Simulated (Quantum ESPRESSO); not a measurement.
Computed results, one entry a study.

CuCl (Nantokite): zone-centre phonons. Symmetry: F-43m, No. 216, cubic system. The conventional cell has a = 5.206 Å, b = 5.206 Å, c = 5.206 Å, α = 90.00°, β = 90.00°, γ = 90.00°. Nearest to Cu lie 4 Cl at 2.25 Å. Nearest to Cl lie 4 Cu at 2.25 Å. Farther neighbours and most contacts between anions are not listed. The calculation used DFT LDA, scalar-relativistic, plane waves, GBRV ultrasoft pseudopotentials in Quantum ESPRESSO 7.5, with cutoff 45 Ry, 10×10×10 k-mesh, fixed occupations, response threshold 1.00e-18, field response on, q point (0, 0, 0) in one of its runs. The space group after relaxation is F-43m and the volume per atom is 17.6 Å³. The gap on the k-mesh is 0.622 eV. The highest optical zone-centre mode (no LO-TO term) is 193.3 cm⁻¹. The highest mode moved by the LO-TO term (probably not converged in the k mesh) is 217.5 cm⁻¹ and the mean high-frequency dielectric constant (probably not converged in the k mesh) is 6.08. The largest Born charge in size (third of the trace) (probably not converged in the k mesh) is 1.04 e. The mean static dielectric constant (probably not converged in the k mesh) is 7.70 and the imaginary optical modes at the zone centre (no q mesh in this session) are none. At the LDA level the optical modes of CuCl (Nantokite) at the zone centre (no LO-TO term) lie at 193 cm⁻¹. Along the directions run, the highest mode that the macroscopic field moves lies at 217 cm⁻¹. The database entry behind the starting cell differs from later determinations by our own check (0.1 to 0.3 % short, probably kX units). The field response is not converged in its k mesh. ε∞, the Born charges and what follows from them are probably not converged in the k mesh. These are harmonic frequencies at zero temperature: anharmonic shifts and linewidths and thermal expansion are left out.

```xyz
2
Lattice="0.0000 2.6028 2.6028 2.6028 0.0000 2.6028 2.6028 2.6028 0.0000" Properties=species:S:1:pos:R:3 pbc="T T T"
Cu    0.0000    0.0000    0.0000
Cl    1.3014    1.3014    1.3014
```

Wall times in the study that this comes from, which may hold more runs than are used here (LDA, CuCl, 2 atoms, cutoff 45 Ry), on shared hosts:

| program | run | k-mesh | hardware | runs | wall time |
| --- | --- | --- | --- | --- | --- |
| Quantum ESPRESSO's pw.x | SCF | 6×6×6 | 4 MPI ranks of Arm Neoverse V2 | 1 | 2.8 s |
| Quantum ESPRESSO's pw.x | cell relaxation | 10×10×10 | 4 MPI ranks of Arm Neoverse V2 | 2 | 25 to 38 s each |
| Quantum ESPRESSO's pw.x | SCF | 10×10×10 | 4 MPI ranks of Arm Neoverse V2 | 1 | 6.7 s |
| Quantum ESPRESSO's ph.x | phonons by linear response | 10×10×10 | 4 MPI ranks of Arm Neoverse V2 | 1 | 2.6 min |
| Quantum ESPRESSO's dynmat.x | zone-centre modes, IR and Raman | 10×10×10 | 1 thread of Arm Neoverse V2 | 3 | 0.47 s each |
| Quantum ESPRESSO's dynmat.x | zone-centre modes, IR and Raman (altered settings) | 10×10×10 | 1 thread of Arm Neoverse V2 | 1 | 0.47 s |

Each time is that of one step. Some steps read the files of earlier runs, which need not all be listed here.

[Host names and launcher messages were left out of these logs when they were recorded.]

[Logs are printed without paths, hosts, clocks, repeated set-up lines and the standing remarks that a program may print on its own settings, such as how far it seeks lower states.]

[Hosts, paths, dates, database ids (printed as entryN), source tags and the programs' standing remarks are cut or masked in the printed files.]
